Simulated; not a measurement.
# Magnetic state of MnS (Alabandite) from several starts

Does MnS (Alabandite) prefer parallel or opposed moments?

Program: an electronic-structure code. Level of theory: PBEsol with U = 4 eV on Mn d; plane-wave spin-polarised DFT, collinear, default PAW files, self-consistent single point. Results are calculated unless marked as measured.

## 1. The starting structure

It takes space group Fm-3m (No. 225, cubic). The conventional cell has a = 5.224 Å, b = 5.224 Å, c = 5.224 Å, α = 90.00°, β = 90.00°, γ = 90.00°. Nearest to Mn lie 6 S at 2.61 Å. Nearest to S lie 6 Mn at 2.61 Å. Farther neighbours and most contacts between anions are not listed.

## 2. Start 1: ferro +

The density is converged from the given moments; the state reached depends on that start.

All moments start parallel, the simplest order.

Contents of input.yaml:

```yaml
crystal:
  lattice:
    - [0.0, 2.6118, 2.6118]
    - [2.6118, 0.0, 2.6118]
    - [2.6118, 2.6118, 0.0]
  atoms:
    - { symbol: Mn, position: [0.0, 0.0, 0.0], spin: 4.5 }
    - { symbol: S, position: [0.5, 0.5, 0.5] }
magnetization:
  spin_polarized: true
kpoints:
  mp_grid: { grid: [10, 10, 10] }
hamiltonian:
  xc: pbesol
  hubbard: { sites: [{ species: Mn, l: d, u_eff: 4.0 }] }
scf:
  occupations: { method: fermi_dirac, width: 0.1 }
checkpoint:
  write: ground.run
  compress: false
  write_wavefunctions: false
  write_every: 100000
output:
  write_density: true
  write_potential: true
  elf: true
  volumetric_format: npy
```

Started as:

```sh
$ dft run input.yaml --threads 4 --pin off --max-ram 8192MiB --backend cpu --events-out ev --progress --plain --runs-dir out
```

Numbers of over 12 decimals in the logs are rounded to 6 here.

What it wrote:

```text
Mn: projections on atomic orbitals take those of the free atom [Ne] 3s2 3p6 3d5 4s2, of charge +0.00 (hamiltonian.pseudopotentials.projection_atoms); the dataset's partial waves leave at most 9.0e-7 of an orbital's norm unspanned inside its sphere
S: projections on atomic orbitals take those of the free atom [Ne] 3s2 3p4, of charge +0.00 (hamiltonian.pseudopotentials.projection_atoms); the dataset's partial waves leave at most 1.6e-7 of an orbital's norm unspanned inside its sphere
Engine: dft, aarch64-unknown-linux-gnu
Pseudopotentials: kind: paw
Pseudopotential: Mn, paw, valence charge 15, recommended cutoff 420 eV (normal), Mn.paw
Pseudopotential: S, paw, valence charge 6, recommended cutoff 420 eV (normal), S.paw
Functional definition: PBEsol
  exchange = pbesol_x
  correlation = pbesol_c
Crystal: 2 atoms, lattice volume = 35.633 Å³
Basis set: ecut = 420 eV, 725 PW (Γ)
Bands: 17, of which v1, the nominal top of the filled ones, is band 11 counted from 1 (10 counted from 0)
Symmetry: 48 space group operations
Space group: Fm-3m (ITA 225), of the structure as read, at distance tolerance 3.3e-5 Å
Magnetic group: BNS 225.116 (UNI 1618), of the structure as read, at distance tolerance 3.3e-5 Å
k-points: 47 of 1000
Non-local potential: Mn, projectors of the file, l = 0: 3, l = 1: 2, l = 2: 3, l = 3: 1
Non-local potential: S, projectors of the file, l = 0: 2, l = 1: 2, l = 2: 2
PAW form: soft (Blöchl's): semilocal exchange-correlation on the pseudo side does not see the compensation charge
PAW frozen core: Mn, regenerated for the run's functional, and the local potential with it (the file was generated under x = pbe(κ = 0.804, μ = 0.219515), c = pbe(β = 0.066725))
PAW frozen core: S, regenerated for the run's functional, and the local potential with it (the file was generated under x = pbe(κ = 0.804, μ = 0.219515), c = pbe(β = 0.066725))
PAW one-centre angular grid: Mn, 590 points (default); XC on 64 Gauss nodes
PAW one-centre angular grid: S, 110 points (default); XC on 64 Gauss nodes
Initial density: superposition of atomic densities (chi_scale 0.1, normalization cell, long waves kept (reshape's long-wave potential 0.00 eV rms))
Starting moments: Σ|m| = 4.5 μB on 1 of 2 sites
Initial wavefunctions: pseudopotential atomic-orbital guess
Functional: x = pbesol(κ = 0.804, μ = 0.123457), c = pbesol(β = 0.046)
SCF iter   1: F=—  HF=-4753.595504 eV  |F-HF|=—  |Δ(HF+E_count)|=         —  Δρ=5.91e-2 (↑5.91e-2 ↓2.68e-2)  dr2=1.66e0  dr2_m=2.08e-1  M=4.967 μB ∫|m|=4.967 μB  β_m=1.00  ethr=3.10e-3  ⟨swp⟩=4.3  Hψ=7411  notcnv=0
preconditioner: auto → Kerker (q_TF=auto, 2.498 Å⁻¹)  [metal: Δε(μ)=0.159 eV  Ē_g=10.582 eV  σ=0.100 eV  W_gap=0.36  n_scr=14 (ndim 8)  ℏωp=22.4 eV  f_vac=0.000  D(μ)=0.25/eV (n_scr^D=0)]
spin=Collinear: Kerker preconditioning applied to the charge; magnetization (m = ρ↑ − ρ↓) channel mixes plain (no charge-response kernel on spin).
SCF iter   2: F=—  HF=-4753.502514 eV  |F-HF|=—  |Δ(HF+E_count)|=   9.30e-2  Δρ=2.30e-2 (↑2.30e-2 ↓1.26e-2)  dr2=3.61e-1  dr2_m=1.61e-2  M=4.997 μB ∫|m|=4.997 μB  β_m=1.00  ethr=3.10e-3  ⟨swp⟩=2.0  Hψ=3273  notcnv=0  defer=8
preconditioner: auto → none  [insulator: Δε(μ)=0.529 eV  Ē_g=10.728 eV  σ=0.100 eV  W_gap=0.82  n_scr=14 (ndim 8)  ℏωp=22.4 eV  f_vac=0.000  D(μ)=0.03/eV (n_scr^D=0)  ε∞_Penn≈5.4]
SCF iter   3: F=—  HF=-4753.532596 eV  |F-HF|=—  |Δ(HF+E_count)|=   3.01e-2  Δρ=6.81e-3 (↑6.81e-3 ↓5.17e-3)  dr2=3.31e-2  dr2_m=1.94e-3  M=4.999 μB ∫|m|=4.999 μB  β_m=1.00  ethr=1.72e-3  ⟨swp⟩=2.2  Hψ=2569  notcnv=0  defer=8
SCF iter   4: F=—  HF=-4753.591640 eV  |F-HF|=—  |Δ(HF+E_count)|=   5.90e-2  Δρ=3.65e-3 (↑3.65e-3 ↓2.00e-3)  dr2=3.63e-3  dr2_m=5.41e-4  M=4.999 μB ∫|m|=4.999 μB  β_m=1.00  ethr=1.57e-4  ⟨swp⟩=2.3  Hψ=3010  notcnv=0  defer=8
SCF iter   5: F=—  HF=-4753.623840 eV  |F-HF|=—  |Δ(HF+E_count)|=   3.22e-2  Δρ=7.47e-4 (↑4.35e-4 ↓7.47e-4)  dr2=1.23e-4  dr2_m=8.66e-5  M=5.000 μB ∫|m|=5.000 μB  β_m=0.30  ethr=1.73e-5  ⟨swp⟩=2.0  Hψ=3101  notcnv=0  defer=8
Mixer restart at iter 5: flushing history
spin-set hold released at iteration 5 (site moments contracting): the magnetisation degrees of freedom join the quasi-Newton model from the next iteration; the mixer history was flushed
SCF iter   6: F=—  HF=-4753.636492 eV  |F-HF|=—  |Δ(HF+E_count)|=   1.27e-2  Δρ=5.49e-4 (↑3.12e-4 ↓5.49e-4)  dr2=6.81e-5  dr2_m=4.40e-5  M=5.000 μB ∫|m|=5.000 μB  β_m=0.65  ethr=5.86e-7  ⟨swp⟩=2.3  Hψ=1851  notcnv=0  defer=8
SCF iter   7: F=—  HF=-4753.648793 eV  |F-HF|=—  |Δ(HF+E_count)|=   1.23e-2  Δρ=8.65e-5 (↑8.65e-5 ↓5.75e-5)  dr2=1.70e-6  dr2_m=1.36e-6  M=5.000 μB ∫|m|=5.000 μB  β_m=0.65  ethr=3.24e-7  ⟨swp⟩=2.0  Hψ=2601  notcnv=0  defer=7
SCF iter   8: F=—  HF=-4753.648794 eV  |F-HF|=—  |Δ(HF+E_count)|=   9.18e-7  Δρ=6.62e-5 (↑6.62e-5 ↓4.52e-5)  dr2=2.23e-6  dr2_m=3.65e-7  M=5.000 μB ∫|m|=5.000 μB  β_m=0.55  ethr=8.10e-9  ⟨swp⟩=2.0  Hψ=2566  notcnv=0  defer=7
SCF iter   9: F=—  HF=-4753.648793 eV  |F-HF|=—  |Δ(HF+E_count)|=   4.70e-7  Δρ=2.28e-5 (↑2.28e-5 ↓1.71e-5)  dr2=1.14e-7  dr2_m=8.93e-8  M=5.000 μB ∫|m|=5.000 μB  β_m=0.72  ethr=8.10e-9  ⟨swp⟩=2.0  Hψ=2289  notcnv=0  defer=7
iter 10 met the thresholds in force, and the SCF goes on: an eigenvalue changes by 0.77 meV, over its tolerance of 0.50 meV (output.eigenvalues, Limitations)
SCF iter  10: F=-4753.648793 eV  HF=-4753.648793 eV  |F-HF|=3.09e-8  |Δ(HF+E_count)|=   7.46e-8  Δρ=1.01e-5 (↑4.39e-6 ↓1.01e-5)  dr2=5.38e-8  dr2_m=1.14e-8  M=5.000 μB ∫|m|=5.000 μB  β_m=0.63  ethr=4.76e-10  ⟨swp⟩=3.1  Hψ=4656  notcnv=0
SCF iter  11: F=-4753.648793 eV  HF=-4753.648793 eV  |F-HF|=5.86e-10  |Δ(HF+E_count)|=   3.43e-9  Δρ=2.17e-6 (↑1.19e-6 ↓2.17e-6)  dr2=7.21e-10  dr2_m=9.05e-10  M=5.000 μB ∫|m|=5.000 μB  ethr=2.56e-10  ⟨swp⟩=1.0  Hψ=4146  notcnv=0
SCF 1 converged in 11 iterations: F = -4753.648793 eV  dr2 = 7.21e-10
  greatest PAW one-centre occupation: 1.003 electrons in one spin orbital (limit 2), on the Mn atom at site 0 (counted from 0), in its partial waves of l = 1
SCF converged after 11 iterations
an eigenvalue changed by more than its tolerance at an iteration that met the thresholds in force, so the SCF went on 1 time: the last check found none over its tolerance
Magnetization: 4.9997 μB (12.9999 up, 8.0001 down)
Absolute magnetization: 4.9997 μB (∫|ρ↑−ρ↓|, with the PAW one-centre terms)
Spin contamination: 0.0112 ħ² per cell (⟨S²⟩ above its minimum at these occupations)
Per-site moments (μB) at R_I (Å): [(4.498402, 1.077368), (0.110500, 1.077368)]
Free energy (F): -4753.648793 eV
Harris-Foulkes:  -4753.648793 eV  (|F-HF|=5.86e-10)
Internal energy: -4753.648410 eV  (E = F + TS)
E sigma→0 (E₀):  -4753.648601 eV
Entropy (-TS):   -0.000384 eV (-0.192 meV/atom)
Fermi energy:    10.441101 eV
--- Per-component energies (eV) ---
  E_band       = -313.163113
  E_kinetic    = 404.540929
  E_local      = -2459.499118  (includes V_loc(G=0)·N_el)
  E_nonlocal   = 283.206804
  E_hartree    = 1004.494794
  E_xc         = -205.993672
  E_vxc        = -228.462080  (∫ρ·V_xc dr)
  E_hubbard    = 0.554765  (on-site DFT+U / exact-exchange correction)
  E_vhub       = -9.395703  (the Hubbard potential's part of the band-sum identity)
  E_paw        = -1861.451035  (= ΣΔE_a)
  E_vpaw       = -312.544334  (= ΣTr[D̂ρ^β])
  E_aug_tail   = -0.000008  (compensation charges beyond the density's cutoff)
  E_ewald      = -1919.733467
  E_core_change = 0.231600  (= ΣΔE_core)
  E_smearing   = -0.000384  (= −TS)
  E_closure    = 0.000000  (closes the sum)
  Σ components = -4753.648793   (vs F -4753.648793, Δ=0.00e0)
--- Band table (eV; the first three rows and the last of 94) ---
  k-point 0 ↑: bands = [... 7 lower, 4.3561, 4.4739, 4.4739, 8.4831, 8.4831, 8.4831, 11.6741, 18.4995, ... 2 higher]
  k-point 1 ↑: bands = [... 7 lower, 4.3364, 4.4355, 4.4355, 7.8124, 8.6284, 8.6284, 12.3672, 17.6617, ... 2 higher]
  k-point 2 ↑: bands = [... 7 lower, 4.1182, 4.5297, 4.5297, 6.7387, 8.9926, 8.9926, 13.3502, 16.8730, ... 2 higher]
  k-point 46 ↓: bands = [... 7 lower, 6.3351, 12.3218, 12.3499, 12.9671, 13.0306, 13.3788, 15.3958, 17.6348, ... 2 higher]
Occupation matrices written to <dir>
```

The job ended after 1.9 s (4 threads of Arm Neoverse V1, shared host; peak memory 0.35 GiB).

In the SCF lines HF is the Harris–Foulkes energy and dr2 the Hartree energy of the density residual, in eV; the loop may stop once dr2 is under the threshold and the program's other checks hold. Hψ counts applications of the Hamiltonian.

Site moment by atom:

```
atom  site moment (μB)
 Mn1              4.50
  S2              0.11
```

The run ends ferromagnetic, with moments up to 4.50 μB.

Spin density in the ac plane of the conventional cell at fractional y = 0.000, with atoms of Mn and S within 0.2 Å of it.

Values in e/Å³, 14 rows by 14 columns, each cell a mean:
```
5.2 1.8 0.3 0.1 0.0 0.0 0.0 0.0 0.0 0.0 0.0 0.1 0.9 3.8
1.1 0.5 0.1 0.0 0.0 0.0 0.0 0.0 0.0 0.0 0.0 0.1 0.3 0.9
0.2 0.1 0.0 0.0 0.0 0.0 0.0 0.0 0.0 0.0 0.0 0.0 0.1 0.1
0.0 0.0 0.0 0.0 0.0 0.0 0.1 0.1 0.0 0.0 0.0 0.0 0.0 0.0
0.0 0.0 0.0 0.0 0.0 0.1 0.3 0.4 0.2 0.1 0.0 0.0 0.0 0.0
0.0 0.0 0.0 0.0 0.1 0.5 1.8 2.4 1.0 0.2 0.0 0.0 0.0 0.0
0.0 0.0 0.0 0.0 0.2 1.1 5.2 7.2 2.4 0.4 0.1 0.0 0.0 0.0
0.0 0.0 0.0 0.0 0.1 0.9 3.8 5.2 1.8 0.3 0.1 0.0 0.0 0.0
0.0 0.0 0.0 0.0 0.1 0.3 0.9 1.1 0.5 0.1 0.0 0.0 0.0 0.0
0.0 0.0 0.0 0.0 0.0 0.1 0.1 0.2 0.1 0.0 0.0 0.0 0.0 0.0
0.1 0.0 0.0 0.0 0.0 0.0 0.0 0.0 0.0 0.0 0.0 0.0 0.0 0.1
0.4 0.2 0.1 0.0 0.0 0.0 0.0 0.0 0.0 0.0 0.0 0.0 0.1 0.3
2.4 1.0 0.2 0.0 0.0 0.0 0.0 0.0 0.0 0.0 0.0 0.1 0.5 1.8
7.2 2.4 0.4 0.1 0.0 0.0 0.0 0.0 0.0 0.0 0.0 0.2 1.1 5.2
```
Columns run along a (5.2 Å), rows up along c (5.2 Å), edges of the conventional cell, whose origin can differ from the input's. Atoms in or near the plane, at fractional coordinates: Mn at (0.00, 0.00), Mn at (0.50, 0.50), S at (0.50, 0.00), S at (0.00, 0.50).

Valence density in the ac plane of the conventional cell at fractional y = 0.000, with atoms of Mn and S within 0.2 Å of it. It is the smooth field of the valence electrons, not physical close to the nuclei.

Ten steps, logarithmic in the rise over the least value, from '_' (0 e/Å³) to '@' (22 e/Å³), each cell a mean:
```
@@##--..::----::--::....++%%
++==..__..::------::____::++
....______..::::....______..
....________....__________..
--::..____..----::____..::::
----::....==####++::__..----
..----....++@@@@##--..::--::
::--::....++%%@@##--..::----
----::____::++++==..__..::--
::....______......______..::
..__________......________..
--::____..::::--::..____..--
##++::__..--------::....==##
@@##--..::--::..----....++@@
```
Columns run along a (5.2 Å), rows up along c (5.2 Å), edges of the conventional cell, whose origin can differ from the input's. Atoms in or near the plane, at fractional coordinates: Mn at (0.00, 0.00), Mn at (0.50, 0.50), S at (0.50, 0.00), S at (0.00, 0.50).

ELF in the ac plane of the conventional cell at fractional y = 0.000, with atoms of Mn and S within 0.2 Å of it. It is the smooth field of the valence electrons, not physical close to the nuclei.

Values, 14 rows by 14 columns, each cell a mean:
```
0.78 0.57 0.23 0.31 0.75 0.79 0.43 0.30 0.69 0.83 0.52 0.18 0.42 0.72
0.46 0.30 0.14 0.26 0.64 0.81 0.79 0.78 0.83 0.76 0.42 0.15 0.22 0.42
0.19 0.16 0.13 0.16 0.40 0.64 0.75 0.77 0.71 0.52 0.23 0.12 0.15 0.18
0.54 0.48 0.33 0.16 0.16 0.26 0.31 0.32 0.29 0.20 0.13 0.23 0.42 0.52
0.83 0.80 0.65 0.33 0.13 0.14 0.23 0.26 0.19 0.12 0.20 0.52 0.76 0.83
0.60 0.78 0.80 0.48 0.16 0.30 0.57 0.63 0.44 0.19 0.29 0.71 0.83 0.69
0.13 0.60 0.83 0.54 0.19 0.46 0.78 0.85 0.63 0.26 0.32 0.77 0.78 0.30
0.30 0.69 0.83 0.52 0.18 0.42 0.72 0.78 0.57 0.23 0.31 0.75 0.79 0.43
0.78 0.83 0.76 0.42 0.15 0.22 0.42 0.46 0.30 0.14 0.26 0.64 0.81 0.79
0.77 0.71 0.52 0.23 0.12 0.15 0.18 0.19 0.16 0.13 0.16 0.40 0.64 0.75
0.32 0.29 0.20 0.13 0.23 0.42 0.52 0.54 0.48 0.33 0.16 0.16 0.26 0.31
0.26 0.19 0.12 0.20 0.52 0.76 0.83 0.83 0.80 0.65 0.33 0.13 0.14 0.23
0.63 0.44 0.19 0.29 0.71 0.83 0.69 0.60 0.78 0.80 0.48 0.16 0.30 0.57
0.85 0.63 0.26 0.32 0.77 0.78 0.30 0.13 0.60 0.83 0.54 0.19 0.46 0.78
```
Columns run along a (5.2 Å), rows up along c (5.2 Å), edges of the conventional cell, whose origin can differ from the input's. Atoms in or near the plane, at fractional coordinates: Mn at (0.00, 0.00), Mn at (0.50, 0.50), S at (0.50, 0.00), S at (0.00, 0.50).

## 3. Start 2: antiferro q=(0,1/2,1/2) +−

Wavevectors q are in fractions of the reciprocal vectors of the first cell as typed.

Now an order with opposed moments, at the same cutoff and smearing.

To compare like with like, the orbital state of the lowest run so far is carried over.

This order needs a doubled cell of 4 atoms.

Contents of input.yaml:

```yaml
crystal:
  lattice:
    - [0.0, 2.6118, 2.6118]
    - [5.2236, 0.0, 5.2236]
    - [5.2236, 2.6118, 2.6118]
  atoms:
    - { symbol: Mn, position: [0.0, 0.0, 0.0], spin: 4.5 }
    - { symbol: Mn, position: [0.0, 0.5, 0.0], spin: -4.5 }
    - { symbol: S, position: [0.5, 0.0, 0.5] }
    - { symbol: S, position: [0.5, 0.5, 0.5] }
magnetization:
  spin_polarized: true
kpoints:
  mp_grid: { grid: [10, 5, 10] }
hamiltonian:
  xc: pbesol
  hubbard:
    occupation_matrices:
      a0_more:
        matrix:
          - [0.9915, 0.0, 0.0, 0.0, 0.0]
          - [0.0, 0.9978, 0.0, 0.0, 0.0]
          - [0.0, 0.0, 0.9978, 0.0, 0.0]
          - [0.0, 0.0, 0.0, 0.9915, 0.0]
          - [0.0, 0.0, 0.0, 0.0, 0.9978]
      a0_less:
        matrix:
          - [0.1018, 0.0, 0.0, 0.0, 0.0]
          - [0.0, 0.0242, 0.0, 0.0, 0.0]
          - [0.0, 0.0, 0.0242, 0.0, 0.0]
          - [0.0, 0.0, 0.0, 0.1018, 0.0]
          - [0.0, 0.0, 0.0, 0.0, 0.0242]
    sites:
      - { site: 0, l: d, u_eff: 4.0, starting_ns: [{ spin: up, occupation_matrix: a0_more }, { spin: down, occupation_matrix: a0_less }] }
      - { site: 1, l: d, u_eff: 4.0, starting_ns: [{ spin: up, occupation_matrix: a0_less }, { spin: down, occupation_matrix: a0_more }] }
scf:
  occupations: { method: fermi_dirac, width: 0.1 }
  lower_state_search: "off"
checkpoint:
  write: ground.run
  compress: false
  write_wavefunctions: false
  write_every: 100000
```

What it wrote:

```text
[...]
Crystal: 4 atoms, lattice volume = 71.266 Å³
Basis set: ecut = 420 eV, 1417 PW (Γ)
Bands: 31, of which v1, the nominal top of the filled ones, is band 21 counted from 1 (20 counted from 0)
Symmetry: 16 space group operations
[...]
k-points: 63 of 500
[...]
Starting moments: Σ|m| = 9 μB on 2 of 4 sites
Starting magnetic order: antiferromagnet; a translation exchanges its spin sublattices: spin-degenerate at every k-point
[...]
SCF iter   1: F=—  HF=-9507.359440 eV  |F-HF|=—  |Δ(HF+E_count)|=         —  Δρ=4.60e-2 (↑4.60e-2 ↓4.60e-2)  dr2=3.57e0  dr2_m=3.62e-1  M=0.000 μB ∫|m|=9.458 μB  β_m=1.00  ethr=3.10e-3  ⟨swp⟩=4.2  Hψ=7257  notcnv=0
[...]
spin=Collinear: Resta preconditioning applied to the charge; magnetization (m = ρ↑ − ρ↓) channel mixes plain (no charge-response kernel on spin).
SCF iter   2: F=—  HF=-9507.035307 eV  |F-HF|=—  |Δ(HF+E_count)|=   3.24e-1  Δρ=1.68e-2 (↑1.68e-2 ↓1.68e-2)  dr2=5.40e-1  dr2_m=3.91e-2  M=0.000 μB ∫|m|=9.619 μB  β_m=1.00  ethr=3.10e-3  ⟨swp⟩=2.3  Hψ=3811  notcnv=0  defer=53
[...]
SCF iter  11: F=-9507.329948 eV  HF=-9507.329948 eV  |F-HF|=4.37e-9  |Δ(HF+E_count)|=   7.11e-8  Δρ=2.76e-6 (↑2.76e-6 ↓2.76e-6)  dr2=1.50e-8  dr2_m=3.62e-10  M=0.000 μB ∫|m|=9.709 μB  ethr=2.38e-10  ⟨swp⟩=2.3  Hψ=3512  notcnv=0
SCF 1 converged in 11 iterations: F = -9507.329948 eV  dr2 = 1.50e-8
[...]
SCF converged after 11 iterations
Magnetization: 0.0000 μB (21.0000 up, 21.0000 down)
Absolute magnetization: 9.7089 μB (∫|ρ↑−ρ↓|, with the PAW one-centre terms)
[...]
Per-site moments (μB) at R_I (Å): [(4.475879, 1.0773675), (-4.475879, 1.077368), (-0.035486, 1.077368), (0.035486, 1.0773675)]
Free energy (F): -9507.329948 eV
[...]
Internal energy: -9507.329575 eV  (E = F + TS)
E sigma→0 (E₀):  -9507.329762 eV
Entropy (-TS):   -0.000373 eV (-0.093 meV/atom)
Fermi energy:    10.438667 eV
[...]
--- Specified on-site occupations, and those of the state reported ---
  electrons in the specified blocks: 10.5052 specified, 10.5161 found
  site 0 (l=d) ↓: largest change of an orbital's occupation 0.0032; electrons 0.2762 specified, 0.2851 found; spectral distance 0.0047
  site 1 (l=d) ↑: largest change of an orbital's occupation 0.0032; electrons 0.2762 specified, 0.2851 found; spectral distance 0.0047
[...]
Occupation matrices written to <dir>
```

Elapsed: 3 s, on 4 threads; peak memory 0.55 GiB; 11 s of CPU time.

Site moment by atom:

```
atom  site moment (μB)
 Mn1              4.48
 Mn2             -4.48
  S3             -0.04
  S4              0.04
```

The run ends antiferromagnetic, with moments up to 4.48 μB, 8.09 meV an atom below the first run in free energy.

## 4. Run 3 (antiferro q=(0,0,1/2) +−)

The density is converged from the given moments; the state reached depends on that start.

To compare like with like, the orbital state of the lowest run so far is carried over.

The cell is doubled to 4 atoms to hold this order.

This run holds the same structure in another cell (b 7.387 → 3.694 Å, c 6.398 → 7.387 Å, α 30.0 → 60.0°, β 54.7 → 60.0°).

Contents of input.yaml:

```yaml
crystal:
  lattice:
    - [0.0, 2.6118, 2.6118]
    - [2.6118, 0.0, 2.6118]
    - [5.2236, 5.2236, 0.0]
  atoms:
    - { symbol: Mn, position: [0.0, 0.0, 0.0], spin: 4.5 }
    - { symbol: Mn, position: [0.0, 0.0, 0.5], spin: -4.5 }
    - { symbol: S, position: [0.5, 0.5, 0.25] }
    - { symbol: S, position: [0.5, 0.5, 0.75] }
magnetization:
  spin_polarized: true
kpoints:
  mp_grid: { grid: [10, 10, 5] }
hamiltonian:
  xc: pbesol
  hubbard:
    occupation_matrices:
      a0_more:
        matrix:
          - [0.991, 0.0, 0.0, 0.0001, 0.0]
          - [0.0, 0.9967, 0.0, 0.0, 0.0]
          - [0.0, 0.0, 0.9976, 0.0, 0.0]
          - [0.0001, 0.0, 0.0, 0.9909, 0.0]
          - [0.0, 0.0, 0.0, 0.0, 0.9967]
      a0_less:
        matrix:
          - [0.1043, 0.0, 0.0, 0.0013, 0.0]
          - [0.0, 0.0266, 0.0, 0.0, 0.0]
          - [0.0, 0.0, 0.0249, 0.0, 0.0]
          - [0.0013, 0.0, 0.0, 0.1028, 0.0]
          - [0.0, 0.0, 0.0, 0.0, 0.0266]
    sites:
      - { site: 0, l: d, u_eff: 4.0, starting_ns: [{ spin: up, occupation_matrix: a0_more }, { spin: down, occupation_matrix: a0_less }] }
      - { site: 1, l: d, u_eff: 4.0, starting_ns: [{ spin: up, occupation_matrix: a0_less }, { spin: down, occupation_matrix: a0_more }] }
scf:
  occupations: { method: fermi_dirac, width: 0.1 }
  lower_state_search: "off"
checkpoint:
  write: ground.run
  compress: false
  write_wavefunctions: false
  write_every: 100000
```

What it wrote:

```text
[...]
Free energy (F): -9507.397568 eV
[...]
Internal energy: -9507.397567 eV  (E = F + TS)
E sigma→0 (E₀):  -9507.397567 eV
Entropy (-TS):   -0.000002 eV (-0.000 meV/atom)
Fermi energy:    10.390612 eV
[...]
--- Specified on-site occupations, and those of the state reported ---
  electrons in the specified blocks: 10.5162 specified, 10.5724 found
[...]
Occupation matrices written to <dir>
[key lines of the parts left out:]
SCF converged after 11 iterations
Magnetization: 0.0000 μB (21.0000 up, 21.0000 down)
```

Run time: 10 s. Hardware: 4 threads; peak memory 1 GiB.

Site moment by atom:

```
atom  site moment (μB)
 Mn1              4.42
 Mn2             -4.42
  S3              0.00
  S4              0.00
```

The run ends antiferromagnetic, with moments up to 4.42 μB, 25.0 meV an atom below the first run in free energy.

(Part 1 of 2 ends here.)

[Logs and program files are shortened in this print: banners, set-up blocks, solver, clock and traceback lines can be left out without a mark of their own.]

[Logs are printed without paths, hosts, clocks, repeated set-up lines and the standing remarks that a program may print on its own settings, such as how far it seeks lower states.]

[Hosts, paths, dates, database ids (printed as entryN), source tags and the programs' standing remarks are cut or masked in the printed files.]

[Where a cell is said to come from a database of computed structures, the database is the Materials Project.]
